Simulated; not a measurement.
# B (R-3m): V_B (site 2), q = 0, part 2 of 2

Wanted: the geometry of V_B (site 2) at charge 0 in B (R-3m), and the states that it brings. We take a cell of 96 host atoms with 1 B taken out.

Plane-wave PAW DFT, PBEsol; relaxation and single points of a defect supercell.

So far. Step 2 (Relaxing the atoms, PBEsol): Among the atoms that came to bonding distance: B80–B79 1.73 Å (from 1.99).

### Step 3. Single point on the relaxed structure

Level of this step: plane-wave PAW DFT, PBEsol; single point of a neutral defect supercell on the structure relaxed with PBEsol; PAW set soft_1.

The relaxed structure is kept and the sampling changed to a 2×2×2 shifted mesh. This run also reports how far each state near the gap is spread, and the spin density at the nuclei.

The sampling is now a 2×2×2 shifted mesh.

The input, q0_M1.point/input.yaml:

```yaml
crystal:
  checkpoint: "../q0_M1.relax.run"
  host: checkpoint
basis:
  ecutwfc: 420
  xc_grid: 2
hamiltonian:
  xc: pbesol
  pseudopotentials: { kind: paw, paw: { folder: soft_1 }, xc_functional: pbe }
kpoints:
  mp_grid: { grid: [2, 2, 2], shift: [0.5, 0.5, 0.5] }
magnetization:
  spin_polarized: true
  initial_magnetization: 1
  spin_locking: { lock_magnetization: hard }
scf:
  occupations: { method: fermi_dirac, width: 0.01 }
  max_iter: 80
output:
  forces: true
  eigenvalues: true
  charged_corrections:
    epsilon: [10.4, 10.4, 7.74]
    static_epsilon: [10.58, 10.58, 7.78]
    defect_position: [0.610794, 0.610794, 0.314904]
  eigenstates: { localisation: true }
  populations: true
  efg: {}
checkpoint:
  read: "../q0_M1.relax.run"
  write: "../q0_M1.point.run"
  compress: false
  write_wavefunctions: false
  write_every: 100000
```

Command:

```
$ dft run input.yaml --threads 4 --pin off --max-ram 7536MiB --backend cpu --events-out ev --progress --plain --runs-dir out
```

Numbers of over 12 decimals in the logs are rounded to 6 here.

Output:

```text
[...]
crystal.checkpoint: the structure is that of <dir>, a `relax` run, at its step 6: its result, under pbesol at a charge of 0 e; 95 atoms read, 0 with a starting moment; crystal.structure_sha256 for this input is
[...]
Crystal: 95 atoms, lattice volume = 686.379 Å³
Basis set: ecut = 420 eV, 13449 PW (Γ), exchange–correlation on 144×144×144 points (8 copies of the dense FFT grid, shifted against one another)
Bands: 238, of which v1, the nominal top of the filled ones, is band 143 counted from 1 (142 counted from 0)
Symmetry: 1 space group operations
[...]
k-points: 4 of 8 (time reversal used)
[...]
Stability of the state it starts from, as read at its close in the collinear treatment: not read negative (Ritz values of 1 − χ₀K, real part plus size of imaginary part, from 1.2 to 1.9, by its mixing steps under no symmetry); [...]
Starting moments: Σ|m| = 1 μB on 95 of 95 sites; this step starts from the density that it was given
[...]
iter 1 solved again at ethr=1.83e-4 eV; its pass at ethr=3.10e-3 eV (dr2=5.21e-1 eV) is discarded
[...]
SCF iter  10: F=-14499.957340 eV  HF=-14499.957340 eV  |F-HF|=1.31e-10  |Δ(HF+E_count)|=   2.40e-9  Δρ=1.72e-7 (↑1.60e-7 ↓1.72e-7)  dr2=5.46e-10  dr2_m=1.15e-10  M=1.000 μB ∫|m|=1.039 μB  ethr=3.90e-12  ⟨swp⟩=2.9  Hψ=3299  notcnv=0
SCF 1 converged in 10 iterations: F = -14499.957340 eV  dr2 = 5.46e-10
[...]
SCF converged after 10 iterations
[...]
Magnetization: 1.0000 μB (143.0000 up, 142.0000 down)
Absolute magnetization: 1.0402 μB (∫|ρ↑−ρ↓|, with the PAW one-centre terms)
[...]
Per-site moments (μB) at R_I (Å): [(0.00545494, 0.688247), (0.000700145, 0.686786), (0.00537772, 0.688166), [... 92 left out ...]
Free energy (F): -14499.957340 eV
[...]
Internal energy: -14499.954845 eV  (E = F + TS)
E sigma→0 (E₀):  -14499.956092 eV
Entropy (-TS):   -0.002496 eV (-0.026 meV/atom)
Fermi energy:    8.825958 (↑ 8.825958, ↓ 8.847143) eV
[...]
--- Forces (eV/Å), atoms counted from 1 ---
  atom   1  B     -0.12279821     0.01008308     0.14418715
  atom   2  B     -0.00219459    -0.11311496     0.08717667
  [... 26 atoms left out ...]
  atom  29  B     -0.05648376    -0.02364605    -0.11019789
  [... 5 atoms left out ...]
  atom  35  B     -0.50689505    -0.34863173     0.16636470
  atom  36  B     -0.19317392     0.25454779     0.08168325
  [... 2 atoms left out ...]
  atom  39  B     -0.13267489     0.12411419     0.37068718
  [... 12 atoms left out ...]
  atom  52  B      0.00871963    -0.02772979    -0.09579309
  [... 5 atoms left out ...]
  atom  58  B      0.50513975    -0.36736437     0.10206126
  [... 1 atom left out ...]
  atom  60  B      0.18429181     0.25350026     0.07757641
  [... 13 atoms left out ...]
  atom  74  B      0.02446630    -0.26026934     0.26384039
  [... 4 atoms left out ...]
  atom  79  B     -0.13832613     0.23475413    -0.05701666
  atom  80  B      0.15106986     0.22570478    -0.05913644
  [... 15 atoms left out ...]
  max |Σ_I F_I| component: 6.49e-6 eV/Å
--- PAW observables at the nuclei: V_zz in 10²¹ V/m², potentials from the cell's mean, atoms counted from 1 ---
  [... 56 lines on atoms farther from the defect left out ...]
  atom  29  B  V_zz =    +1.660406   η = 0.9229   by run symmetry: allowed
            electrostatic potential = -326.368781 V   contact ρ = 482.579558 e/Å³   contact ρ_s (e/Å³): all electrons +0.046554, valence +0.103981
  [... 10 lines on atoms farther from the defect left out ...]
  atom  35  B  V_zz =    -0.787861   η = 0.4186   by run symmetry: allowed
[...]
atom  36  B  V_zz =    -0.488785   η = 0.8234   by run symmetry: allowed
[...]
atom  39  B  V_zz =    -1.279753   η = 0.3673   by run symmetry: allowed
[...]
atom  52  B  V_zz =    +1.722513   η = 0.8726   by run symmetry: allowed
[...]
atom  58  B  V_zz =    -0.710671   η = 0.3943   by run symmetry: allowed
[...]
atom  60  B  V_zz =    -0.493636   η = 0.8377   by run symmetry: allowed
[...]
atom  74  B  V_zz =    -1.853945   η = 0.9463   by run symmetry: allowed
[...]
atom  79  B  V_zz =    -1.414657   η = 0.4018   by run symmetry: allowed
[...]
atom  80  B  V_zz =    -1.406957   η = 0.4014   by run symmetry: allowed
[...]
--- Band table (eV; the first three rows and the last of 8) ---
[...]
[... further k-points left out ...]
--- Löwdin populations: 95 sites ---
  site symbol       q [e]    m [muB]
     0      B      3.0335     0.0126
     1      B      3.0372     0.0017
  [... 26 atoms left out ...]
    28      B      3.0061     0.1118
  [... 5 atoms left out ...]
    34      B      2.9497     0.1488
    35      B      2.9530    -0.0020
  [... 2 atoms left out ...]
    38      B      3.0290     0.0113
  [... 12 atoms left out ...]
    51      B      3.0019     0.1005
  [... 5 atoms left out ...]
    57      B      2.9529     0.1524
  [... 1 atom left out ...]
    59      B      2.9511    -0.0020
  [... 13 atoms left out ...]
    73      B      2.9823     0.0647
  [... 4 atoms left out ...]
    78      B      2.9789     0.0093
    79      B      2.9790     0.0101
  [... 15 atoms left out ...]
  spilling = 0.006301 (of n_electrons = 285.000000)
```

It took 44 s on 4 threads of AMD EPYC 9B45 (Zen 5), shared host; peak memory 3.8 GiB; 2.8 min of CPU time.

Under PBEsol at a 2×2×2 shifted mesh the largest force component on this structure is 0.59 eV/Å, so it isn't at rest in these settings.

States next to the filling edge at the first k-point, on the run's own zero (eigenstates.tsv). The participation number counts the atoms that a state is spread over, of 95; bands count from 0.

| spin | band | energy (eV) | occupation | participation | largest share on | share |
| --- | --- | --- | --- | --- | --- | --- |
| down | 136 | 7.852 | 1.00 | 44.8 | B79 | 0.07 |
| down | 137 | 7.950 | 1.00 | 60.7 | B25 | 0.03 |
| down | 138 | 8.068 | 1.00 | 35.2 | B2 | 0.07 |
| down | 139 | 8.212 | 1.00 | 42.3 | B30 | 0.04 |
| down | 140 | 8.263 | 1.00 | 51.6 | B29 | 0.03 |
| down | 141 | 8.748 | 1.00 | 37.0 | B31 | 0.03 |
| down | 142 | 8.982 | 0.00 | 20.6 | B74 | 0.12 |
| down | 143 | 9.951 | 0.00 | 33.0 | B35 | 0.08 |
| down | 144 | 10.522 | 0.00 | 86.1 | B55 | 0.02 |
| down | 145 | 10.597 | 0.00 | 68.4 | B10 | 0.03 |
| down | 146 | 10.612 | 0.00 | 75.6 | B83 | 0.02 |
| up | 136 | 7.808 | 1.00 | 46.1 | B79 | 0.06 |
| up | 137 | 7.915 | 1.00 | 58.6 | B29 | 0.03 |
| up | 138 | 8.050 | 1.00 | 35.2 | B2 | 0.07 |
| up | 139 | 8.202 | 1.00 | 47.6 | B30 | 0.04 |
| up | 140 | 8.231 | 1.00 | 56.1 | B88 | 0.03 |
| up | 141 | 8.742 | 1.00 | 37.3 | B31 | 0.03 |
| up | 142 | 8.851 | 0.07 | 21.1 | B74 | 0.12 |
| up | 143 | 9.815 | 0.00 | 33.9 | B35 | 0.07 |
| up | 144 | 10.509 | 0.00 | 86.7 | B55 | 0.02 |
| up | 145 | 10.585 | 0.00 | 69.8 | B10 | 0.02 |
| up | 146 | 10.601 | 0.00 | 76.7 | B83 | 0.02 |

Valence electrons by atom (Löwdin), nearest atoms first, with the excess over far atoms of the same element, which can also hold differences between inequivalent host sites (the log counts sites from 0):

| atom | distance from the centre (Å) | electrons | excess |
| --- | --- | --- | --- |
| B35 | 1.77 | 2.950 | -0.025 |
| B58 | 1.77 | 2.953 | -0.022 |
| B74 | 1.82 | 2.982 | 0.008 |
| B52 | 1.86 | 3.002 | 0.027 |
| B29 | 1.86 | 3.006 | 0.032 |
| B79 | 1.95 | 2.979 | 0.004 |
| B80 | 1.96 | 2.979 | 0.004 |
| B36 | 2.53 | 2.953 | -0.021 |

The largest moments in the atoms' spheres: B58 0.07, B35 0.07, B29 0.04, B52 0.04, B74 0.03, B24 0.01 μB.

Contact couplings A = (2/3) μ0 ge μB gN μN ρs / (2S h), for each element's most abundant magnetic isotope:

| atom | isotope | distance from the centre (Å) | contact spin density (e/Å³) | A (MHz) |
| --- | --- | --- | --- | --- |
| B58 | 11B | 1.77 | 0.213 | 45.3 |
| B35 | 11B | 1.77 | 0.207 | 44.0 |
| B29 | 11B | 1.86 | 0.0466 | 9.9 |
| B95 | 11B | 5.15 | 0.0409 | 8.7 |
| B52 | 11B | 1.86 | 0.0403 | 8.6 |
| B59 | 11B | 3.57 | 0.0324 | 6.9 |
| B7 | 11B | 4.19 | 0.0311 | 6.6 |
| B84 | 11B | 3.05 | 0.0287 | 6.1 |
| B34 | 11B | 3.57 | 0.0285 | 6.1 |
| B6 | 11B | 3.12 | 0.0283 | 6.0 |

From the caveats of place-levels on the PBEsol run of this state at a 2×2×2 shifted mesh, each cut to its opening words:

- charge 0 (1 μB): its sublattices stand up to 0.0068 Å off the host's, which by the two runs' forces adds about -0.05 eV to its energy against the host's, and moves the band [...]

### Step 4. Results

```
charge                                                                 : 0
total moment                                                           : 1.00 μB, locked in the input
energy gained in the first finished relaxation of this state as set up : 3.33 eV, from the randomly displaced start
largest displacement from the ideal sites                              : 0.14 Å
atoms nearest to the centre                                            : B 1.77, B 1.77, B 1.82, B 1.86, B 1.86, B 1.95, B 1.96 Å
states at the filling edge                                             : filled in part
```

**Reading.** At charge 0 the cell relaxes by 3.33 eV from its start (a figure that depends in part on that start) in its first finished relaxation; after the last one (PBEsol) atoms stand up to 0.14 Å from the ideal sites. place-levels (PBEsol) holds charge 0 at 1 μB. The energy fell by 3.331 eV from the randomly displaced start; against the sites as typed, B60 ends farthest off, by 0.14 Å, once the mean shift is taken out. Under PBEsol at a 2×2×2 shifted mesh, some levels at the filling edge are filled in part, under a smearing of 0.01 eV. What this leaves open: PBEsol makes the gap too small and tends to spread out bound carriers; force components of up to 0.59 eV/Å remain in a run at the final settings.

[Logs are printed without paths, hosts, clocks, repeated set-up lines and the standing remarks that a program may print on its own settings, such as how far it seeks lower states.]

[Hosts, paths, dates, database ids (printed as entryN), source tags and the programs' standing remarks are cut or masked in the printed files.]

[A defect's name tells the site on which it was built; relaxed atoms can leave that site.]

[For some hosts the program warned that the k-mesh of the response run may be too coarse for force constants and the static dielectric constant; such warnings are not shown here.]
